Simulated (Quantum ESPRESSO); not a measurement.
# Ruthenium (P6_3/mmc): phonons by level of theory, part 2 of 3

Wanted: the same phonon run on Ruthenium (P6_3/mmc) at several levels.

Quantum ESPRESSO 7.5; DFT LDA, scalar-relativistic, plane waves, PseudoDojo norm-conserving pseudopotentials.

So far. Step 5 (Zone-centre response): The acoustic modes at Γ come out as far as 0.7 cm⁻¹ from zero, where they should vanish, a small numerical error.

### 6. Zone-centre analysis

A rigid shift of the crystal must cost nothing, but grids and finite bases break this; the acoustic sum rule is imposed before the matrix is diagonalised again.

Contents of dynmat.in:

```
 &input
    fildyn='g.dyn',
    asr='crystal',
    fileig='dynmat.eig',
 /
```

Launch:

```console
dynmat.x -in dynmat.in > dynmat.out
```

Log:

```text
[banner, memory and clock lines left out]
Program DYNMAT v.7.5

     Reading Dynamical Matrix from file g.dyn
     ...Force constants read
     ...epsilon and Z* not read (not found on file)
     Acoustic Sum Rule: || Z*(ASR) - Z*(orig)|| =    0.000000E+00
     Acoustic Sum Rule: ||dyn(ASR) - dyn(orig)||=    5.357621E-06
     A direction for q was not specified:TO-LO splitting will be absent

     Polarizability (A^3 units)
     multiply by 1.000000 for Clausius-Mossotti correction
         0.000000    0.000000    0.000000
         0.000000    0.000000    0.000000
         0.000000    0.000000    0.000000

     IR activities are in (D/A)^2/amu units

# mode   [cm-1]    [THz]      IR
    1     -0.00   -0.0000    0.0000
    2      0.00    0.0000    0.0000
    3      0.00    0.0000    0.0000
    4    207.42    6.2183    0.0000
    5    207.42    6.2183    0.0000
    6    272.61    8.1725    0.0000
```

Elapsed: 0.48 s, on 1 thread of Arm Neoverse V1, shared host.

Unit eigenvectors of the mass-weighted matrix after the sum rule; no LO-TO term. Modes at Γ:

```
mode  frequency (cm⁻¹)  symmetry
   1               0.0  acoustic
   2               0.0  acoustic
   3               0.0  acoustic
   4             207.4       E2g
   5             207.4       E2g
   6             272.6       B1g
```

Displacements in mode 5 (207.4 cm⁻¹), the largest set to 1:
```
Ru1  0.00  1.00  0.00
Ru2  0.00 -1.00  0.00
```

Displacements in mode 6 (272.6 cm⁻¹), the largest set to 1:
```
Ru1  0.00  0.00  1.00
Ru2  0.00  0.00 -1.00
```

The rule moves no optical mode by more than 0.1 cm⁻¹.

### 7. Relaxation, PBE, PseudoDojo NC

Each level has its own equilibrium cell, and frequencies belong to that cell.

The potential files change with the level, under the same file names as before.

This step: DFT PBE, scalar-relativistic, plane waves, PseudoDojo norm-conserving pseudopotentials (Quantum ESPRESSO 7.5).

Contents of relax.in:

```
 &control
    calculation='vc-relax',
    prefix='x',
    outdir='./tmp',
    pseudo_dir='./pseudo',
    tprnfor=.true.,
    tstress=.true.,
    forc_conv_thr=2.0d-05,
    etot_conv_thr=1.0d-07,
    nstep=40,
 /
 &system
    ibrav=4,
    celldm(1)=5.05764588,
    celldm(3)=1.57990197,
    nat=2,
    ntyp=1,
    ecutwfc=101,
    occupations='smearing',
    smearing='mv',
    degauss=0.02,
 /
 &electrons
    conv_thr=1.0d-11,
    mixing_beta=0.7,
    electron_maxstep=100,
 /
 &ions
 /
 &cell
    press_conv_thr=0.2,
 /
ATOMIC_SPECIES
 Ru    101.0700  Ru.upf
ATOMIC_POSITIONS crystal
 Ru     0.333333333   0.666666667   0.250000000
 Ru     0.666666667   0.333333333   0.750000000
K_POINTS automatic
 15 15 10 0 0 0
```

Launch:

```console
OMP_NUM_THREADS=1 mpirun -n 4 pw.x -nk 4 -in relax.in > relax.out
```

Log:

```text
[banners, grids, parts of the stress and lines that vanish by symmetry left out]
[banner, memory and clock lines left out]
Program PWSCF v.7.5

[...]
kinetic-energy cutoff     =     101.0000  Ry
     charge density cutoff     =     404.0000  Ry
     scf convergence threshold =      1.0E-11
[...]
energy convergence thresh.=      1.0E-07
     force convergence thresh. =      2.0E-05
     press convergence thresh. =      2.0E-01
     Exchange-correlation= PBE
                           (   1   4   3   4   0   0   0)
[...]
24 Sym. Ops., with inversion, found (12 have fractional translation)
[...]
number of k points=   162  Marzari-Vanderbilt smearing, width (Ry)=  0.0200
[...]
End of self-consistent calculation
[...]
the Fermi energy is    24.7193 ev
!    total energy              =    -404.31942528 Ry
[...]
scf convergence threshold =      1.0E-13
[...]
press convergence thresh. =      2.0E-01
     Exchange-correlation= PBE
                           (   1   4   3   4   0   0   0)
[...]
24 Sym. Ops., with inversion, found (12 have fractional translation)
[...]
number of k points=   162  Marzari-Vanderbilt smearing, width (Ry)=  0.0200
[...]
c_bands:  1 eigenvalues not converged
[...]
End of self-consistent calculation
[...]
the Fermi energy is    23.2590 ev
!    total energy              =    -404.32460316 Ry
[...]
convergence has been achieved in   9 iterations
[...]
atom    1 type  1   force =     0.00000000    0.00000000    0.00000000
     atom    2 type  1   force =     0.00000000    0.00000000    0.00000000
     Total force =     0.000000     Total SCF correction =     0.000000
[...]
total   stress  (Ry/bohr**3)                   (kbar)     P=       -0.01
[...]
XML data file, charge density, pseudopotentials, collected wavefunctions
```

Wall time 4.1 min (4 MPI ranks); 16 min of CPU time.

Relaxation path:

```
step  energy less that of the first step (eV)  largest force (eV/Å)  pressure (GPa)  volume (Å³)
   1                                   0.0000                0.0000           17.58        26.23
   2                                  -0.0317                0.0000          -10.93        28.65
   3                                  -0.0698                0.0000           -1.14        27.67
   4                                  -0.0701                0.0000            0.09        27.56
   5                                  -0.0701                0.0000            0.00        27.57
   6                                  -0.0701                0.0000            0.00        27.57
   7                                  -0.0704                0.0000            0.00        27.57
```

```
conventional cell, symmetrised  before  after  change
                         a (Å)   2.676  2.721  +1.7 %
                         b (Å)   2.676  2.721  +1.7 %
                         c (Å)   4.228  4.300  +1.7 %
              volume (Å³/atom)   13.12  13.79  +5.1 %
```

The relaxed structure:

```cif
data_structure
_symmetry_space_group_name_H-M 'P 1'
_symmetry_Int_Tables_number 1
_cell_length_a 2.7212
_cell_length_b 2.7212
_cell_length_c 4.2996
_cell_angle_alpha 90.000
_cell_angle_beta 90.000
_cell_angle_gamma 120.000
_cell_volume 27.57
loop_
_atom_site_label
_atom_site_type_symbol
_atom_site_fract_x
_atom_site_fract_y
_atom_site_fract_z
_atom_site_occupancy
Ru1 Ru 0.33333 0.66667 0.25000 1
Ru2 Ru 0.66667 0.33333 0.75000 1
```

Read from the output:

| Quantity | Value |
| --- | --- |
| volume per atom | 13.79 Å³ |
| pressure | -6.67e-4 GPa |

The volume changes by +5.1 % from the cell with which this run began.

### 8. Self-consistent run for the response, PBE, PseudoDojo NC

Contents of scf.in:

```
 &control
    calculation='scf',
    prefix='x',
    outdir='./tmp',
    pseudo_dir='./pseudo',
    tprnfor=.true.,
    tstress=.true.,
 /
 &system
    ibrav=4,
    celldm(1)=5.142338,
    celldm(3)=1.58003393,
    nat=2,
    ntyp=1,
    ecutwfc=84.0,
    occupations='smearing',
    smearing='mv',
    degauss=0.02,
 /
 &electrons
    conv_thr=1.0d-12,
    mixing_beta=0.7,
    electron_maxstep=100,
 /
ATOMIC_SPECIES
 Ru    101.0700  Ru.upf
ATOMIC_POSITIONS crystal
 Ru     0.333333333   0.666666667   0.250000000
 Ru     0.666666667   0.333333333   0.750000000
K_POINTS automatic
 16 16 10 0 0 0
```

Launch:

```console
OMP_NUM_THREADS=1 mpirun -n 4 pw.x -nk 4 -in scf.in > scf.out
```

Log:

```text
[banners, grids, parts of the stress and lines that vanish by symmetry left out]
[banner, memory and clock lines left out]
Program PWSCF v.7.5

[...]
kinetic-energy cutoff     =      84.0000  Ry
     charge density cutoff     =     336.0000  Ry
     scf convergence threshold =      1.0E-12
[...]
Exchange-correlation= PBE
                           (   1   4   3   4   0   0   0)
[...]
24 Sym. Ops., with inversion, found (12 have fractional translation)
[...]
number of k points=   180  Marzari-Vanderbilt smearing, width (Ry)=  0.0200
[...]
End of self-consistent calculation
[...]
the Fermi energy is    23.2801 ev
!    total energy              =    -404.32445218 Ry
[...]
convergence has been achieved in   9 iterations
[...]
atom    1 type  1   force =     0.00000000   -0.00000000    0.00000000
     atom    2 type  1   force =    -0.00000000    0.00000000    0.00000000
     Total force =     0.000000     Total SCF correction =     0.000000
[...]
total   stress  (Ry/bohr**3)                   (kbar)     P=       -0.61
[...]
XML data file, charge density, pseudopotentials, collected wavefunctions
```

Run time: 30 s. Hardware: 4 MPI ranks.

Read from the output:

```yaml
pressure: -0.06067 GPa
```

### 9. Linear response at Γ, PBE, PseudoDojo NC

It starts from a fresh copy of the ground state of step 8.

Contents of ph.in:

```
phonons
 &inputph
    prefix='x',
    outdir='./tmp',
    fildyn='g.dyn',
    tr2_ph=1.0d-18,
    alpha_mix(1)=0.4,
    nmix_ph=8,
 /
0.000000000000 0.000000000000 0.000000000000
```

Launch:

```console
OMP_NUM_THREADS=1 mpirun -n 4 ph.x -nk 4 -in ph.in > ph.out
```

Log:

```text
[banners, grids, parts of the stress and lines that vanish by symmetry left out]
[banner, memory and clock lines left out]
Program PHONON v.7.5

[...]
Exchange-correlation= PBE
                           (   1   4   3   4   0   0   0)
[...]
kinetic-energy cut-off    =      84.0000  Ry
     charge density cut-off    =     336.0000  Ry
     convergence threshold     =      1.0E-18
[...]
Exchange-correlation= PBE
                           (   1   4   3   4   0   0   0)
[...]
q = (   0.0000000   0.0000000   0.0000000 )
     25 Sym.Ops. (with q -> -q+G )
     G cutoff =  225.0613  (  19217 G-vectors)     FFT grid: ( 30, 30, 48)
     number of k points=   180  Marzari-Vanderbilt smearing, width (Ry)=  0.0200
[...]
Mode symmetry, D_6h(6/mmm) point group:
[...]
Representation #   1 mode #   1
[...]
End of self-consistent calculation
     Convergence has been achieved
     Representation #   2 modes #   2   3
[...]
End of self-consistent calculation
     Convergence has been achieved
     Representation #   3 mode #   4
[...]
End of self-consistent calculation
     Convergence has been achieved
     Representation #   4 modes #   5   6
[...]
End of self-consistent calculation
     Convergence has been achieved
[...]
q = (    0.000000000   0.000000000   0.000000000 )
[...]
freq (    1) =      -0.043308 [THz] =      -1.444610 [cm-1]
     freq (    2) =      -0.043308 [THz] =      -1.444610 [cm-1]
     freq (    3) =      -0.020462 [THz] =      -0.682542 [cm-1]
     freq (    4) =       5.916227 [THz] =     197.344107 [cm-1]
     freq (    5) =       5.916227 [THz] =     197.344107 [cm-1]
     freq (    6) =       7.518976 [THz] =     250.806036 [cm-1]
[...]
Mode symmetry, D_6h(6/mmm) point group:
     freq (   1-   2) =         -1.4  [cm-1]   --> E_1u            I
     freq (   3-   3) =         -0.7  [cm-1]   --> A_2u            I
     freq (   4-   5) =        197.3  [cm-1]   --> E_2g            R
     freq (   6-   6) =        250.8  [cm-1]   --> B_1g
```

Wall time 9.1 min (4 MPI ranks).

Numbers from this step:

```
largest acoustic frequency at the zone centre before the sum rule : -1.44 cm⁻¹
highest optical zone-centre mode (no LO-TO term)                  : 250.8 cm⁻¹
lowest optical zone-centre mode                                   : 197.3 cm⁻¹
```

The acoustic modes at Γ come out as far as 1.4 cm⁻¹ from zero, where they should vanish, a small numerical error.

### 10. Zone-centre analysis, PBE, PseudoDojo NC

dynmat.in is that of step 6.

Launch:

```console
dynmat.x -in dynmat.in > dynmat.out
```

Log:

```text
[banner, memory and clock lines left out]
Program DYNMAT v.7.5

     Reading Dynamical Matrix from file g.dyn
     ...Force constants read
     ...epsilon and Z* not read (not found on file)
     Acoustic Sum Rule: || Z*(ASR) - Z*(orig)|| =    0.000000E+00
     Acoustic Sum Rule: ||dyn(ASR) - dyn(orig)||=    2.286384E-05
     A direction for q was not specified:TO-LO splitting will be absent

     Polarizability (A^3 units)
     multiply by 1.000000 for Clausius-Mossotti correction
         0.000000    0.000000    0.000000
         0.000000    0.000000    0.000000
         0.000000    0.000000    0.000000

     IR activities are in (D/A)^2/amu units

# mode   [cm-1]    [THz]      IR
    1     -0.00   -0.0000    0.0000
    2      0.00    0.0000    0.0000
    3      0.00    0.0000    0.0000
    4    197.34    5.9162    0.0000
    5    197.34    5.9162    0.0000
    6    250.81    7.5190    0.0000
```

It took 0.44 s on 1 thread.

Unit eigenvectors of the mass-weighted matrix after the sum rule; no LO-TO term. Modes at Γ:

```
mode  frequency (cm⁻¹)  symmetry
   1               0.0  acoustic
   2               0.0  acoustic
   3               0.0  acoustic
   4             197.3       E2g
   5             197.3       E2g
   6             250.8       B1g
```

With PBE and PseudoDojo NC the highest optical mode lies at 251 cm⁻¹, -8.0 % from the first level, in a cell 5.1 % larger.

### 11. Check by a frozen phonon, PBE, PseudoDojo NC

The atoms are moved along one mode, by 0.015 Å at most in any Cartesian component, and the restoring forces give its frequency without the response code: a check of the response kernel of this functional.

Contents of frozen.in:

```
 &control
    calculation='scf',
    prefix='x',
    outdir='./tmp',
    pseudo_dir='./pseudo',
    tprnfor=.true.,
 /
 &system
    ibrav=4,
    celldm(1)=5.142338,
    celldm(3)=1.58003393,
    nat=2,
    ntyp=1,
    ecutwfc=84.0,
    occupations='smearing',
    smearing='mv',
    degauss=0.02,
 /
 &electrons
    conv_thr=1.0d-11,
    mixing_beta=0.7,
    electron_maxstep=100,
 /
ATOMIC_SPECIES
 Ru    101.0700  Ru.upf
ATOMIC_POSITIONS crystal
 Ru     0.333333333   0.666666667   0.253488696
 Ru     0.666666667   0.333333333   0.746511304
K_POINTS automatic
 16 16 10 0 0 0
```

Launch:

```console
OMP_NUM_THREADS=1 mpirun -n 4 pw.x -nk 4 -in frozen.in > frozen.out
```

Log:

```text
[banner, memory and clock lines left out]
Program PWSCF v.7.5

     G-vector sticks info

     bravais-lattice index     =            4
     lattice parameter (alat)  =       5.1423  a.u.
     unit-cell volume          =     186.0711 (a.u.)^3
     number of atoms/cell      =            2
     number of atomic types    =            1
     number of electrons       =        32.00
     number of Kohn-Sham states=           20
     kinetic-energy cutoff     =      84.0000  Ry
     charge density cutoff     =     336.0000  Ry
     scf convergence threshold =      1.0E-11
     mixing beta               =       0.7000
     number of iterations used =            8  plain     mixing
     Exchange-correlation= PBE
                           (   1   4   3   4   0   0   0)

     celldm(1)=   5.142338  celldm(2)=   0.000000  celldm(3)=   1.580034
     celldm(4)=   0.000000  celldm(5)=   0.000000  celldm(6)=   0.000000

     crystal axes: (cart. coord. in units of alat)
               a(1) = (   1.000000   0.000000   0.000000 )
               a(2) = (  -0.500000   0.866025   0.000000 )
               a(3) = (   0.000000   0.000000   1.580034 )

     reciprocal axes: (cart. coord. in units 2 pi/alat)
               b(1) = (  1.000000  0.577350 -0.000000 )
               b(2) = (  0.000000  1.154701  0.000000 )
               b(3) = (  0.000000 -0.000000  0.632898 )

     PseudoPot. # 1 for Ru read from file:
     ./pseudo/Ru.upf
     Pseudo is Norm-conserving + core correction, Zval = 16.0
     Using radial grid of 1584 points,  6 beta functions with:
                l(1) =   0
                l(2) =   0
                l(3) =   1
                l(4) =   1
                l(5) =   2
                l(6) =   2

     atomic species   valence    mass     pseudopotential
     Ru               16.00   101.07000     Ru( 1.00)

     12 Sym. Ops., with inversion, found

   Cartesian axes

     site n.     atom                  positions (alat units)
         1        Ru     tau(   1) = (  -0.0000000   0.5773503   0.4005207  )
         2        Ru     tau(   2) = (   0.5000000   0.2886751   1.1795132  )

     number of k points=   264  Marzari-Vanderbilt smearing, width (Ry)=  0.0200

     Number of k-points >= 100: set verbosity='high' to print them.

     Dense  grid:    19217 G-vectors     FFT dimensions: (  30,  30,  48)

     Initial potential from superposition of free atoms

     starting charge      31.9985, renormalised to      32.0000
     Starting wfcs are   20 randomized atomic wfcs

     per-process dynamical memory:    65.3 Mb

     Self-consistent Calculation

     iteration #  1     ecut=    84.00 Ry     beta= 0.70
     Davidson diagonalization with overlap
     ethr =  1.00E-02,  avg # of iterations =  4.0

     Threshold (ethr) on eigenvalues was too large:
     Diagonalizing with lowered threshold

     Davidson diagonalization with overlap
     ethr =  7.91E-04,  avg # of iterations =  1.1

     total energy              =    -404.23371220 Ry
     estimated scf accuracy    <       0.27069980 Ry

     iteration #  2     ecut=    84.00 Ry     beta= 0.70
     Davidson diagonalization with overlap
     ethr =  8.46E-04,  avg # of iterations =  2.1

     total energy              =    -404.30779897 Ry
     estimated scf accuracy    <       0.07854111 Ry

     iteration #  3     ecut=    84.00 Ry     beta= 0.70
     Davidson diagonalization with overlap
     ethr =  2.45E-04,  avg # of iterations =  2.0

     total energy              =    -404.32397155 Ry
     estimated scf accuracy    <       0.00035809 Ry

     iteration #  4     ecut=    84.00 Ry     beta= 0.70
     Davidson diagonalization with overlap
     ethr =  1.12E-06,  avg # of iterations =  2.7

     total energy              =    -404.32405655 Ry
     estimated scf accuracy    <       0.00004375 Ry

     iteration #  5     ecut=    84.00 Ry     beta= 0.70
     Davidson diagonalization with overlap
     ethr =  1.37E-07,  avg # of iterations =  2.0

     total energy              =    -404.32406464 Ry
     estimated scf accuracy    <       0.00000086 Ry

     iteration #  6     ecut=    84.00 Ry     beta= 0.70
     Davidson diagonalization with overlap
     ethr =  2.70E-09,  avg # of iterations =  2.8

     total energy              =    -404.32406490 Ry
     estimated scf accuracy    <       0.00000104 Ry

     iteration #  7     ecut=    84.00 Ry     beta= 0.70
     Davidson diagonalization with overlap
     ethr =  2.70E-09,  avg # of iterations =  2.0

     total energy              =    -404.32406499 Ry
     estimated scf accuracy    <       0.00000006 Ry

     iteration #  8     ecut=    84.00 Ry     beta= 0.70
     Davidson diagonalization with overlap
     ethr =  2.02E-10,  avg # of iterations =  2.0

     total energy              =    -404.32406501 Ry
     estimated scf accuracy    <          1.2E-09 Ry

     iteration #  9     ecut=    84.00 Ry     beta= 0.70
     Davidson diagonalization with overlap
     ethr =  3.74E-12,  avg # of iterations =  2.1

     total energy              =    -404.32406501 Ry
     estimated scf accuracy    <          1.9E-10 Ry

     iteration # 10     ecut=    84.00 Ry     beta= 0.70
     Davidson diagonalization with overlap
     ethr =  5.82E-13,  avg # of iterations =  2.0

     End of self-consistent calculation

     Number of k-points >= 100: set verbosity='high' to print the bands.

     the Fermi energy is    23.2804 ev

!    total energy              =    -404.32406501 Ry
     estimated scf accuracy    <          3.5E-13 Ry
     smearing contrib. (-TS)   =       0.00025630 Ry
     internal energy E=F+TS    =    -404.32432131 Ry

     The total energy is F=E-TS. E is the sum of the following terms:
     one-electron contribution =     -67.36310348 Ry
     hartree contribution      =      57.54177562 Ry
     xc contribution           =     -68.26103991 Ry
     ewald contribution        =    -326.24195354 Ry

     convergence has been achieved in  10 iterations

     Forces acting on atoms (cartesian axes, Ry/au):

     atom    1 type  1   force =     0.00000000    0.00000000   -0.01367633
     atom    2 type  1   force =    -0.00000000   -0.00000000    0.01367633

     Total force =     0.019341     Total SCF correction =     0.000008

     XML data file, charge density, pseudopotentials, collected wavefunctions
```

It took 43 s on 4 MPI ranks.

This step gave:

```
frequency from the forces      : 251.1 cm⁻¹
frequency from linear response : 250.8 cm⁻¹
```

The forces give 251.1 cm⁻¹ against 250.8 cm⁻¹ from linear response after the sum rule.

[end of part 2 of 3]

[Host names and launcher messages were left out of these logs when they were recorded.]

[Logs are printed without paths, hosts, clocks, repeated set-up lines and the standing remarks that a program may print on its own settings, such as how far it seeks lower states.]

[Hosts, paths, dates, database ids (printed as entryN), source tags and the programs' standing remarks are cut or masked in the printed files.]
